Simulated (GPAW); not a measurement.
## RbMnF3: two couplings from three orders, and a test

Aim: get Heisenberg couplings of RbMnF3 from the energies of collinear orders, with pencil and paper, and test them on an order left out of the fit.

Program: GPAW 26.7.0. Level of theory: PBE with U = 4 eV on Mn d; plane waves with GPAW's PAW setups, scalar-relativistic. Results are calculated unless marked as measured.

Experimental background.

For RbMnF3, cubic perovskite (literature value for the cubic antiferromagnet), “Incipient geometric lattice instability of cubic fluoroperovskites” (2021, arxiv:2110.13026) quotes earlier work: ordering temperature (Neel temperature) 83.5 K.

## 1. Starting point

It takes space group Pm-3m (No. 221, cubic). The conventional cell has a = 4.232 Å, b = 4.232 Å, c = 4.232 Å, α = 90.00°, β = 90.00°, γ = 90.00°. Nearest to Rb lie 12 F at 2.99 Å. Nearest to Mn lie 6 F at 2.12 Å. F has 2 Mn at 2.12 Å and 4 Rb at 2.99 Å nearest. Farther neighbours and most contacts between anions are not listed.

Coordinates:

```cif
data_structure
_symmetry_space_group_name_H-M 'Pm-3m'
_symmetry_Int_Tables_number 221
_cell_length_a 4.2325
_cell_length_b 4.2325
_cell_length_c 4.2325
_cell_angle_alpha 90.000
_cell_angle_beta 90.000
_cell_angle_gamma 90.000
_cell_volume 75.82
loop_
_atom_site_label
_atom_site_type_symbol
_atom_site_symmetry_multiplicity
_atom_site_Wyckoff_symbol
_atom_site_fract_x
_atom_site_fract_y
_atom_site_fract_z
_atom_site_occupancy
Rb1 Rb 1 a 0.00000 0.00000 0.00000 1
Mn1 Mn 1 b 0.50000 0.50000 0.50000 1
F1 F 3 c 0.50000 0.00000 0.50000 1
```

The cell comes from a database of computed structures and need not be the stable phase.

## 2. The parallel order

All energies count from this run. A Hubbard U of customary size acts on the open shell; it was not fitted to this crystal.

order1.py reads:

```python
import json
import numpy as np
from ase import Atoms
from ase.parallel import paropen, parprint
from gpaw import GPAW

atoms = Atoms(['Rb', 'Mn', 'F', 'F', 'F'],
    cell=[[4.23247214, 0.0, 0.0],
         [0.0, 4.23247214, 0.0],
         [0.0, 0.0, 4.23247214]],
    scaled_positions=[[0.0, 0.0, 0.0],
         [0.5, 0.5, 0.5],
         [0.5, 0.0, 0.5],
         [0.5, 0.5, 0.0],
         [0.0, 0.5, 0.5]],
    pbc=True,
    magmoms=[0.0, 4.5, 0.0, 0.0, 0.0])
atoms.calc = GPAW(mode={'name': 'pw', 'ecut': 700},
    xc='PBE',
    kpts={'size': (6, 6, 6), 'gamma': True},
    occupations={'name': 'fermi-dirac', 'width': 0.05},
    convergence={'density': 1e-05, 'energy': 1e-05},
    maxiter=200,
    setups={'Mn': ':d,4.0'},
    symmetry={'tolerance': 1e-4},
    txt='order1.txt')
e = atoms.get_potential_energy(force_consistent=True)
res = {'free_energy': e, 'energy_sigma0': atoms.get_potential_energy(), 'fermi_energy': atoms.calc.get_fermi_level()}
res['moments'] = atoms.get_magnetic_moments().tolist()
res['total'] = atoms.get_magnetic_moment()
parprint('site moments (muB):', np.round(res['moments'], 3))
parprint(f"total moment: {res['total']:.3f} muB")
parprint(f'free energy: {e:.6f} eV')
atoms.calc.write('order1.gpw')
with paropen('results.json', 'w') as f:
    json.dump(res, f)
```

Launch:

```
> OMP_NUM_THREADS=1 mpirun -n 4 gpaw python order1.py > order1.log
```

Numbers of over 12 decimals in the logs are rounded to 6 here.

The log of the run:

```text
site moments (muB): [0.    4.582 0.042 0.042 0.042]
total moment: 5.000 muB
free energy: -28.463858 eV

--- order1.txt ---
Input parameters:
  mode=PW(ecut=700),
  convergence={'density': 1e-05, 'energy': 1e-05},
  kpts=MonkhorstPack(size=(6, 6, 6), gamma=True),
  maxiter=200,
  occupations=Occupations(name='fermi-dirac', width=0.05),
  setups={'Mn': ':d,4.0'},
  symmetry=Symmetry(tolerance=0.0001),
  xc=XC(name='PBE')
[...]
|         26 |        12.941 |     0.000 |        10.360 |     0.000 |
|         27 |        12.946 |     0.000 |        10.360 |     0.000 |
|         28 |        12.946 |     0.000 |        13.462 |     0.000 |
|         29 |        12.946 |     0.000 |        14.340 |     0.000 |

Gap: 2.903 eV
Transition (v -> c):
  (s=0, k=19, n=24, [0.50, 0.50, 0.50]) -> (s=0, k=0, n=25, [0.00, 0.00, 0.00])
Direct/indirect transitions are different
Direct gap: 5.527 eV
Transition at: (s=0, k=1, n=24, [0.17, 0.00, 0.00])

[key lines of the parts left out:]
Free energy:     -28.463858
Converged in 11 steps
dipole moment: (-28.832611, -28.832611, -28.832611)  # |e|*Ang
Fermi level: 4.736
```

It took 23 s on 4 MPI ranks of Arm Neoverse V1, shared host; peak memory 0.89 GiB.

Spin moment in the augmentation sphere by atom:

```
atom  spin moment in the augmentation sphere (μB)
 Rb1                                         0.00
 Mn2                                         4.58
  F3                                         0.04
  F4                                         0.04
  F5                                         0.04
```

Read from the output:

| Item | Value |
| --- | --- |
| magnetization | 5.000 μB |
| final state | ferromagnetic |

After 11 cycles the largest moment stands at 4.58 μB.

## 3. The orders used for the fit

The other orders were run with the same settings, on meshes that hold the same points. Free energies (smearing 0.05 eV, its entropy term included) are divided by the number of Mn atoms; q is in fractions of the reciprocal vectors of the first run's cell.

```
              order  atoms   mesh  free energy (eV)  eV per Mn  largest moment (μB)
                F +      5  6×6×6          -28.4639   -28.4639                 4.58
  AF q=(0,0,1/2) +-     10  6×6×3          -56.9456   -28.4728                 4.57
AF q=(0,1/2,1/2) +-     10  6×3×6          -56.9610   -28.4805                 4.56
```

## 4. Counting neighbours

With E = −Σ J e_i·e_j over ordered pairs of unit vectors, turning a neighbour from parallel to opposed costs 2J a Mn atom. So an order lies 2 Σ n J over the parallel one, n being the opposed neighbours in each shell.

```
shell  distance (Å)  neighbours  opposed in AF q=(0,0,1/2) +-  opposed in AF q=(0,1/2,1/2) +-  opposed in AF q=(1/2,1/2,1/2) +-
   J1          4.23           6                             2                               4                                 6
   J2          5.99          12                             8                               8                                 0
   J3          7.33           8                             8                               0                                 8
```

Only J1 and J2 are kept.

## 5. Solving

```
2 × 2 × J1 + 2 × 8 × J2 = -8.95 meV    (AF q=(0,0,1/2) +-)
2 × 4 × J1 + 2 × 8 × J2 = -16.62 meV    (AF q=(0,1/2,1/2) +-)
J1 = -1.92 meV
J2 = -0.08 meV
```

## 6. The test

The couplings now give the orders that were left out:

```
2 × 6 × (-1.92) = -23.04 meV    (AF q=(1/2,1/2,1/2) +-)
```

The runs themselves:

```
                order  atoms   mesh  free energy (eV)  eV per Mn  largest moment (μB)  over the parallel order (meV)  foretold (meV)
AF q=(1/2,1/2,1/2) +-     10  3×6×6          -56.9732   -28.4866                 4.55                         -22.75          -23.04
```

## 7. Mean-field temperature

```
gain of AF q=(1/2,1/2,1/2) +- over disorder = (6 − 2 × 6) × (-1.92) + (12 − 2 × 0) × (-0.08) = 10.6 meV
T = 2 × 10.6 / (3 × 0.08617) = 82 K
```

## 8. What came out

| Quantity | Value |
| --- | --- |
| J1 (Mn–Mn at 4.23 Å) | -1.92 meV |
| J2 (Mn–Mn at 5.99 Å) | -0.08 meV |
| largest miss on the orders left out | 0.29 meV |
| mean-field ordering temperature | 82 K |

The model misses the order left out by 0.29 meV, 1.3 % of the span of the orders, so it holds on this test. The first dropped shell that the test feels is J3 at 7.33 Å. The site moments spread by 0.69 % over the orders. The couplings are effective ones: further shells with opposed neighbours are folded into them or show in the miss. Mean field overstates the temperature of the model, and classical spins understate it for small quantum spins, by up to the factor (S+1)/S: about 1.4 for a moment of this size. A miss or a match within these factors says little.

Comparison with the measured values:

| quantity | measured | PBE with U = 4 eV on Mn d |
| --- | --- | --- |
| ordering temperature (mean field) (K) | 83.5 | 82 (-2.2 %) |

Measured values from arxiv:2110.13026 (2021).

How well it matches: The ordering temperature is off by -2.2 %: good agreement. No cell relaxation is part of this session.

[Logs and program files are shortened in this print: banners, set-up blocks, solver, clock and traceback lines can be left out without a mark of their own.]

[Logs are printed without paths, hosts, clocks, repeated set-up lines and the standing remarks that a program may print on its own settings, such as how far it seeks lower states.]

[Hosts, paths, dates, database ids (printed as entryN), source tags and the programs' standing remarks are cut or masked in the printed files.]

[Where a cell is said to come from a database of computed structures, the database is the Materials Project.]
